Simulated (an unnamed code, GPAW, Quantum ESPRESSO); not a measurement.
# Angle-resolved view of bilayer P, part 8 of 9

Wanted: the bands by layer, the work function or ionisation potential, and valence spectra of bilayer P.

unnamed code, Quantum ESPRESSO 7.5 and GPAW 26.7.0; DFT, LDA, plane-wave PAW, default files, scalar-relativistic (the session's first sound run).

So far, work function, upper face (eV): step 3 (relaxing the atoms, LDA) 4.73; step 4 (layer-resolved bands, DOS and potential, LDA) 4.59; step 6 (Quantum ESPRESSO: planar potential) 4.59; step 9 (the same cell in GPAW, LDA, GPAW) 4.59.

**10. GPAW with atomic orbitals**

This step: DFT, LDA, PAW datasets of GPAW, numerical atomic orbitals (LCAO), scalar-relativistic (GPAW 26.7.0).

An atomic-orbital basis pays off in large cells; this run shows what it costs in accuracy.

Input file run.py:

```python
import json
import numpy as np
from ase import Atoms
from ase.parallel import paropen
from gpaw import GPAW, PW, FermiDirac, Mixer, MixerDif, setup_paths

atoms = Atoms(['P', 'P', 'P', 'P', 'P', 'P', 'P', 'P'],
              cell=[[4.3793, 0.0, 0.0], [0.0, 3.3164, 0.0], [0.0, 0.0, 22.372768]],
              scaled_positions=[[0.417942, 0.5, 0.654129], [0.082058, -0.0, 0.654129], [0.919264, 0.0, 0.559947], [0.580736, 0.5, 0.559947], [0.419264, 0.0, 0.440053], [0.080736, 0.5, 0.440053], [0.917942, 0.5, 0.345871], [0.582058, -0.0, 0.345871]],
              pbc=(True, True, True))
params = dict(mode='lcao',
              xc='LDA',
              kpts={'size': (6, 8, 1), 'gamma': True},
              occupations=FermiDirac(0.02),
              nbands=-10,
              maxiter=200,
              txt='gs.txt',
              basis='dzp',
              h=0.2,
              mixer=Mixer(0.05, 8, 80))
atoms.calc = calc = GPAW(**params)
atoms.get_potential_energy()
ef = calc.get_fermi_level()
nk, ns = len(calc.get_ibz_k_points()), calc.get_number_of_spins()
out = dict(free=atoms.get_potential_energy(force_consistent=True), ef=ef, nel=calc.get_number_of_electrons(), cell=atoms.cell[:], frac=atoms.get_scaled_positions(wrap=False),
           eig=[[calc.get_eigenvalues(k, s) for k in range(nk)] for s in range(ns)], forces=atoms.get_forces(apply_constraint=False))
out['v'] = calc.get_electrostatic_potential().mean(axis=(0, 1))
out['site_potential'] = calc.get_atomic_electrostatic_potentials()
dos = calc.dos(shift_fermi_level=False)
e = ef + np.arange(-30, 12, 0.05)
out['e'], out['dos'] = e - ef, dos.raw_dos(e, width=0.12)
kpts = [[0.5, 0.0, 0.0], [0.45, 0.0, 0.0], [0.4, 0.0, 0.0], [0.35, 0.0, 0.0], ..., [0.5, 0.035714, 0.0]]  # list cut here
bands = calc.fixed_density(kpts=kpts, symmetry='off', txt='bands.txt')
out['band_e'] = [[bands.get_eigenvalues(k, s) for k in range(len(kpts))] for s in range(ns)]
bands.write('bands.gpw', mode='all')
with paropen('out.json', 'w') as f:
    json.dump(out, f, default=lambda a: a.tolist())
```

Run with:

```bash
> OMP_NUM_THREADS=1 mpirun -n 4 gpaw python run.py > run.log
```

Numbers of over 12 decimals in the logs are rounded to 6 here.

Log:

```text
__  _  _
 | _ |_)|_||  |
 |__||  | ||/\| - 26.7.0

units:  Angstrom and eV
cores:  4
OpenMP: True

Versions:

Paths:

Git-hashes:

OMP_NUM_THREADS: 1

Environment variables:
  GPAW_CPUPY:          False
  GPAW_DEBUG:          False
  GPAW_MPI_BACKEND:    cgpaw
  GPAW_MPI_OPTIONS:    None
  GPAW_NO_C_EXTENSION: False
  GPAW_NO_GPU_MPI:     False
  GPAW_TRACE:          False
  GPAW_USE_GPUS:       False

Input parameters:
  mode=LCAO(),
  basis={'default': 'dzp'},
  h=0.2,
  kpts=MonkhorstPack(size=(6, 8, 1), gamma=True),
  maxiter=200,
  mixer=Pulay(name='pulay', nmaxold=8, beta=0.05, weight=80, sigma=0.015, g_ss=None),
  nbands=-10,
  occupations=Occupations(name='fermi-dirac', width=0.02, fixmagmom=False),
  xc=XC(name='LDA')
   .----------.
  /|          |
 * |          |
 | |          |
 | |          |
 | |          |
 | |          |
 | |          |
 | |          |
 | |          |
 | |   P      |
 |P|          |
 | |          |
 | |    P     |
 | |       P  |
 | |          |
 | P          |
 | |  P       |
 | |          |
 | |        P |
 | |   P      |
 | |          |
 | |          |
 | |          |
 | |          |
 | |          |
 | |          |
 | .----------.
 |/          /
 *----------*

Atoms  # Å, Bohr magnetons
|   | symbol |        x |        y |         z |    initial magnetic moments |
|---|--------|----------|----------|-----------|-----------------------------|
| 0 |      P | 1.830293 | 1.658200 | 14.634676 | ( 0.0000,  0.0000,  0.0000) |
| 1 |      P | 0.359357 | 0.000000 | 14.634676 | ( 0.0000,  0.0000,  0.0000) |
| 2 |      P | 4.025733 | 0.000000 | 12.527564 | ( 0.0000,  0.0000,  0.0000) |
| 3 |      P | 2.543217 | 1.658200 | 12.527564 | ( 0.0000,  0.0000,  0.0000) |
| 4 |      P | 1.836083 | 0.000000 |  9.845204 | ( 0.0000,  0.0000,  0.0000) |
| 5 |      P | 0.353567 | 1.658200 |  9.845204 | ( 0.0000,  0.0000,  0.0000) |
| 6 |      P | 4.019943 | 1.658200 |  7.738092 | ( 0.0000,  0.0000,  0.0000) |
| 7 |      P | 2.549007 | 0.000000 |  7.738092 | ( 0.0000,  0.0000,  0.0000) |

Unit cell  # Å
| periodic |        x |        y |         z |   lengths |    angles |
|----------|----------|----------|-----------|-----------|-----------|
|      yes | 4.379300 | 0.000000 |  0.000000 |  4.379300 | 90.000000 |
|      yes | 0.000000 | 3.316400 |  0.000000 |  3.316400 | 90.000000 |
|      yes | 0.000000 | 0.000000 | 22.372768 | 22.372768 | 90.000000 |

Number of symmetries: 2
Symmetry operations  # r_c * U_cc + t_c -> r_c
|   | kind |            matrix            |
|---|------|------------------------------|
| 0 |  E   |  1, 0, 0,  0, 1, 0,  0, 0, 1 |
| 1 |  σ   |  1, 0, 0,  0,-1, 0,  0, 0, 1 |

BZ-sampling:
  Number of BZ points: 48
  Number of IBZ points: 20

  Monkhorst-Pack size: [6, 8, 1]
  Monkhorst-Pack shift: [0.083333, 0.0625, 0.0]

K-points  # in reciprocal-cell coordinates
|     |                                coordinates |     weight |
|-----|--------------------------------------------|------------|
|   0 | (  0.00000000,   0.00000000,   0.00000000) | 0.02083333 |
|   1 | (  0.00000000,   0.12500000,   0.00000000) | 0.04166667 |
|   2 | (  0.00000000,   0.25000000,   0.00000000) | 0.04166667 |
|   3 | (  0.00000000,   0.37500000,   0.00000000) | 0.04166667 |
|   4 | (  0.00000000,   0.50000000,   0.00000000) | 0.02083333 |
|   5 | (  0.16666667,   0.00000000,   0.00000000) | 0.04166667 |
|   6 | (  0.16666667,   0.12500000,   0.00000000) | 0.08333333 |
|   7 | (  0.16666667,   0.25000000,   0.00000000) | 0.08333333 |
|   8 | (  0.16666667,   0.37500000,   0.00000000) | 0.08333333 |
|   9 | (  0.16666667,   0.50000000,   0.00000000) | 0.04166667 |
| ... |                                            |            |
|  19 | (  0.50000000,   0.50000000,   0.00000000) | 0.02083333 |

basis functions: 104
Spin-components: 1 (collinear spins)
Bands:           30
Projectors:      40
Spin-degeneracy: 2
Datatype:        <class 'complex'>

  Storage: CPU
  Wave functions: 998_400 bytes (249_600 per core)

Parallelization:
  kpt:    4
  domain: 1
  band:   1

Density:
  Valence electrons: 40.0
  Components: 1
  Grid points: [ 20  16 112]
  Charge: 0.0  # |e|

Potential:
  Grid points: [ 20  16 112]

species:
  P:
    name:    Phosphorus
    Z:       15.0
    valence: 5
    core:    10
    charge:  0.0  # [|e|]
    file:    P.LDA.gz
    compensation charges:
      type: gauss
      rc: 0.30  # [Å]
      lmax: 2
    cutoffs:
      filter: 1.69  # [Å]
      core: 1.81  # [Å]
    projectors
    | kind |    occ | energy [eV] | rcut [Å] |
    |------|--------|-------------|----------|
    |   3s |  2.000 |     -14.015 |    0.953 |
    |   3p |  3.000 |      -5.596 |    0.953 |
    |    s |        |      13.197 |    0.953 |
    |    p |        |      21.615 |    0.953 |
    |    d |        |       0.000 |    0.953 |

    LCAO basis set for P:
      Name: dzp
      File: P.dzp.basis.gz
      Number of radial functions: 5
      Number of spherical harmonics: 13
        l=0, rc=6.0938 Bohr: 3s-sz confined orbital
        l=1, rc=7.7031 Bohr: 3p-sz confined orbital
        l=0, rc=3.4375 Bohr: 3s-dz split-valence wave
        l=1, rc=4.4688 Bohr: 3p-dz split-valence wave
        l=2, rc=7.7031 Bohr: d-type Gaussian polarization
      Number of RI-basis functions 0

Reference energy: -74180.846459  # eV

eigensolver:
  <gpaw.new.lcao.eigensolver.LCAOEigensolver object at 0x113151050fe0>
density mixing:
  Pulay-Mixer
  Linear mixing parameters: 0.05
  Old densities: 8
  Fourier metric: weight=80, sigma=0.015

occupation numbers:
  Fermi-Dirac:
    width: 0.0200  # eV

FastPoissonSolver using
    Stencil: 6*3+1=19 point O(h^6) finite-difference Laplacian
    FFT axes: [np.int64(0), np.int64(1), np.int64(2)]
    FST axes: []

xc functional:
  name: None
interpolation: tri-quintic # 5. degree polynomial

   .----------.
  /|          |
 * |          |
[...]
| |   P      |
 |P|          |
[...]
| |    P     |
 | |       P  |
 | |          |
 | P          |
 | |  P       |
 | |          |
 | |        P |
 | |   P      |
 | |          |
 | |          |
 | |          |
 | |          |
 | |          |
 | |          |
 | .----------.
 |/          /
 *----------*

Atoms  # Å, Bohr magnetons
|   | symbol |        x |        y |         z |    initial magnetic moments |
|---|--------|----------|----------|-----------|-----------------------------|
| 0 |      P | 1.830293 | 1.658200 | 14.634676 | ( 0.0000,  0.0000,  0.0000) |
| 1 |      P | 0.359357 | 0.000000 | 14.634676 | ( 0.0000,  0.0000,  0.0000) |
| 2 |      P | 4.025733 | 0.000000 | 12.527564 | ( 0.0000,  0.0000,  0.0000) |
| 3 |      P | 2.543217 | 1.658200 | 12.527564 | ( 0.0000,  0.0000,  0.0000) |
| 4 |      P | 1.836083 | 0.000000 |  9.845204 | ( 0.0000,  0.0000,  0.0000) |
| 5 |      P | 0.353567 | 1.658200 |  9.845204 | ( 0.0000,  0.0000,  0.0000) |
| 6 |      P | 4.019943 | 1.658200 |  7.738092 | ( 0.0000,  0.0000,  0.0000) |
| 7 |      P | 2.549007 | 0.000000 |  7.738092 | ( 0.0000,  0.0000,  0.0000) |

Unit cell  # Å
| periodic |        x |        y |         z |   lengths |    angles |
|----------|----------|----------|-----------|-----------|-----------|
|      yes | 4.379300 | 0.000000 |  0.000000 |  4.379300 | 90.000000 |
|      yes | 0.000000 | 3.316400 |  0.000000 |  3.316400 | 90.000000 |
|      yes | 0.000000 | 0.000000 | 22.372768 | 22.372768 | 90.000000 |

Number of symmetries: 2
Symmetry operations  # r_c * U_cc + t_c -> r_c
|   | kind |            matrix            |
|---|------|------------------------------|
| 0 |  E   |  1, 0, 0,  0, 1, 0,  0, 0, 1 |
| 1 |  σ   |  1, 0, 0,  0,-1, 0,  0, 0, 1 |

BZ-sampling:
  Number of BZ points: 48
  Number of IBZ points: 20

  Monkhorst-Pack size: [6, 8, 1]
  Monkhorst-Pack shift: [0.083333, 0.0625, 0.0]

K-points  # in reciprocal-cell coordinates
|     |                                coordinates |     weight |
|-----|--------------------------------------------|------------|
|   0 | (  0.00000000,   0.00000000,   0.00000000) | 0.02083333 |
|   1 | (  0.00000000,   0.12500000,   0.00000000) | 0.04166667 |
|   2 | (  0.00000000,   0.25000000,   0.00000000) | 0.04166667 |
|   3 | (  0.00000000,   0.37500000,   0.00000000) | 0.04166667 |
|   4 | (  0.00000000,   0.50000000,   0.00000000) | 0.02083333 |
|   5 | (  0.16666667,   0.00000000,   0.00000000) | 0.04166667 |
|   6 | (  0.16666667,   0.12500000,   0.00000000) | 0.08333333 |
|   7 | (  0.16666667,   0.25000000,   0.00000000) | 0.08333333 |
|   8 | (  0.16666667,   0.37500000,   0.00000000) | 0.08333333 |
|   9 | (  0.16666667,   0.50000000,   0.00000000) | 0.04166667 |
| ... |                                            |            |
|  19 | (  0.50000000,   0.50000000,   0.00000000) | 0.02083333 |

basis functions: 104
Spin-components: 1 (collinear spins)
Bands:           30
Projectors:      40
Spin-degeneracy: 2
Datatype:        <class 'complex'>

  Storage: CPU
  Wave functions: 998_400 bytes (249_600 per core)

Parallelization:
  kpt:    4
  domain: 1
  band:   1

Density:
  Valence electrons: 40.0
  Components: 1
  Grid points: [ 20  16 112]
  Charge: 0.0  # |e|

Potential:
  Grid points: [ 20  16 112]

species:
  P:
    name:    Phosphorus
    Z:       15.0
    valence: 5
    core:    10
    charge:  0.0  # [|e|]
    file:    P.LDA.gz
    compensation charges:
      type: gauss
      rc: 0.30  # [Å]
      lmax: 2
    cutoffs:
      filter: 1.69  # [Å]
      core: 1.81  # [Å]
    projectors
    | kind |    occ | energy [eV] | rcut [Å] |
    |------|--------|-------------|----------|
    |   3s |  2.000 |     -14.015 |    0.953 |
    |   3p |  3.000 |      -5.596 |    0.953 |
    |    s |        |      13.197 |    0.953 |
    |    p |        |      21.615 |    0.953 |
    |    d |        |       0.000 |    0.953 |

    LCAO basis set for P:
      Name: dzp
      File: P.dzp.basis.gz
      Number of radial functions: 5
      Number of spherical harmonics: 13
        l=0, rc=6.0938 Bohr: 3s-sz confined orbital
        l=1, rc=7.7031 Bohr: 3p-sz confined orbital
        l=0, rc=3.4375 Bohr: 3s-dz split-valence wave
        l=1, rc=4.4688 Bohr: 3p-dz split-valence wave
        l=2, rc=7.7031 Bohr: d-type Gaussian polarization
      Number of RI-basis functions 0

Reference energy: -74180.846459  # eV

eigensolver:
  <gpaw.new.lcao.eigensolver.LCAOEigensolver object at 0x113150ed5520>
density mixing:
  Pulay-Mixer
  Linear mixing parameters: 0.05
  Old densities: 8
  Fourier metric: weight=80, sigma=0.015

occupation numbers:
  Fermi-Dirac:
    width: 0.0200  # eV

FastPoissonSolver using
    Stencil: 6*3+1=19 point O(h^6) finite-difference Laplacian
    FFT axes: [np.int64(0), np.int64(1), np.int64(2)]
    FST axes: []

xc functional:
  name: None
interpolation: tri-quintic # 5. degree polynomial

convergence criteria:
- Maximum [total energy] change in last 3 cyles: 0.0005 eV / valence electron
- Maximum integral of absolute [dens]ity change: 0.0001 electrons / valence electron
- Maximum integral of absolute [eigenst]ate change: 4e-08 eV^2 / valence electron
maximum number of iterations: 200

SCF iterations
|iter     |      energy | eigst |  dens |
|---------|-------------|-------|-------|
|iter:   1|  -46.356508 |      c|       |
|iter:   2|  -46.312675 |      c| -1.04 |
|iter:   3|  -46.132626 |      c| -1.07 |
|iter:   4|  -46.092731 |      c| -1.36 |
|iter:   5|  -46.091993 |      c| -1.72 |
|iter:   6|  -46.071820 |      c| -2.06 |
|iter:   7|  -46.071445 |      c| -2.53 |
|iter:   8|  -46.070869c|      c| -2.72 |
|iter:   9|  -46.070783c|      c| -3.06 |
|iter:  10|  -46.070783c|      c| -3.83 |
|iter:  11|  -46.070782c|      c| -4.11c|

Converged in 11 steps
Energy contributions relative to reference atoms: (reference = -74180.846459)

Energy contributions:
  Kinetic:          36.181147
  Coulomb:         -31.828933
  Zero:             -0.338271
  External:          0.000000
  Xc:              -50.083746
  Entropy:          -0.001959
  Spinorbit:         0.000000
  ----------------------------
  Free energy:     -46.071762
  Extrapolated:    -46.070782

dipole moment: (-0.000000, -35.975229, 0.000000)  # |e|*Ang

Fermi level: 0.763
Eigenvalues  # (at kpt = [0.000, 0.000, 0.000])
| band index |      eig [eV] | occ [0-2] |
|------------|---------------|-----------|
|          0 |       -15.433 |     2.000 |
|        ... |               |           |
|         11 |        -4.024 |     2.000 |
|         12 |        -3.779 |     2.000 |
|         13 |        -3.561 |     2.000 |
|         14 |        -2.060 |     2.000 |
|         15 |        -2.026 |     2.000 |
|         16 |        -1.687 |     2.000 |
|         17 |        -1.463 |     2.000 |
|         18 |        -0.579 |     2.000 |
|         19 |         0.774 |     0.734 |
|         20 |         1.184 |     0.000 |
|         21 |         1.271 |     0.000 |
|         22 |         1.713 |     0.000 |
|         23 |         1.772 |     0.000 |
|         24 |         2.611 |     0.000 |
|         25 |         2.840 |     0.000 |
|         26 |         3.367 |     0.000 |
|        ... |               |           |
|         29 |         6.492 |     0.000 |

No gap
No difference between direct/indirect transitions

Forces  # eV/Ang
|        x |       y |        z |
|----------|---------|----------|
|  0.23469 | 0.00000 |  0.38137 |  # P    0
| -0.23469 | 0.00000 |  0.38137 |  # P    1
|  0.23543 | 0.00000 | -0.21606 |  # P    2
| -0.23543 | 0.00000 | -0.21606 |  # P    3
|  0.23543 | 0.00000 |  0.21606 |  # P    4
| -0.23543 | 0.00000 |  0.21606 |  # P    5
|  0.23469 | 0.00000 | -0.38137 |  # P    6
| -0.23469 | 0.00000 | -0.38137 |  # P    7

```

This step gave:

```
free energy               : -46.07 eV
Fermi energy              : 0.7634 eV
work function, upper face : 4.405 eV
work function, lower face : 4.405 eV
DOS at the Fermi level    : 0.931 states/eV/cell
```

A(k,E), total over k along the path and E. Zero: Fermi level.

Ten even steps from '_' (0.0 eV⁻¹) to '@' (7.7 eV⁻¹), each cell a mean:
```
++++======----++--..--::++==____::++====..::--..----..==##**
..::==--::----====____++::::____==..--**%%**------==##++....
==--::==**--..::----::==++::::--::..==..____......::::==**==
++****++========....::..--++++++__----__________________::++
____..::::====------::__..++@@%%##==________________________
__________..--::..__::::--::....::__________________________
__________..__......__....__________________________________
__::==....________....______________________________________
==::..++....::::::::--::__________________________..::++++==
==..::..--..________..--::________::==--::::======--======++
..--__..--==--::::::..::----....==----++##**..____::::______
::::==++====++++::::::::--++**##==--::..____--====--::--::..
##**==..______::--::::::::====::________________::==::..::**
++**++::________..::__..::==**%%++____________..--______--**
..--++**==::::____..::----::____==++..______..--::--::::++__
--____--==++++++::::::::..________--==::____----::..::**++==
....____::----==**--::______________----====::::____..++____
____..::::======++==..::::==####++::..++++++--______++______
______________..::++++++**==....==**++==****==::..==--______
__________..::....::==::__________..--------::--==--________
________::--::::::..::..____________________::====__________
______::::____________::____________________________________
```
Columns: k along the path (Å⁻¹) from 0 to 3.33; rows upwards: E (eV) from -7.7 to 2.75.

(Continued in part 9 of 9.)

[Logs are printed without paths, hosts, clocks, repeated set-up lines and the standing remarks that a program may print on its own settings, such as how far it seeks lower states.]

[Hosts, paths, dates, database ids (printed as entryN), source tags and the programs' standing remarks are cut or masked in the printed files.]

[Maps of the electrostatic potential energy from the unnamed code leave out the sawtooth potential of an applied field or a dipole correction, so their vacuum need not be flat; work functions include it.]
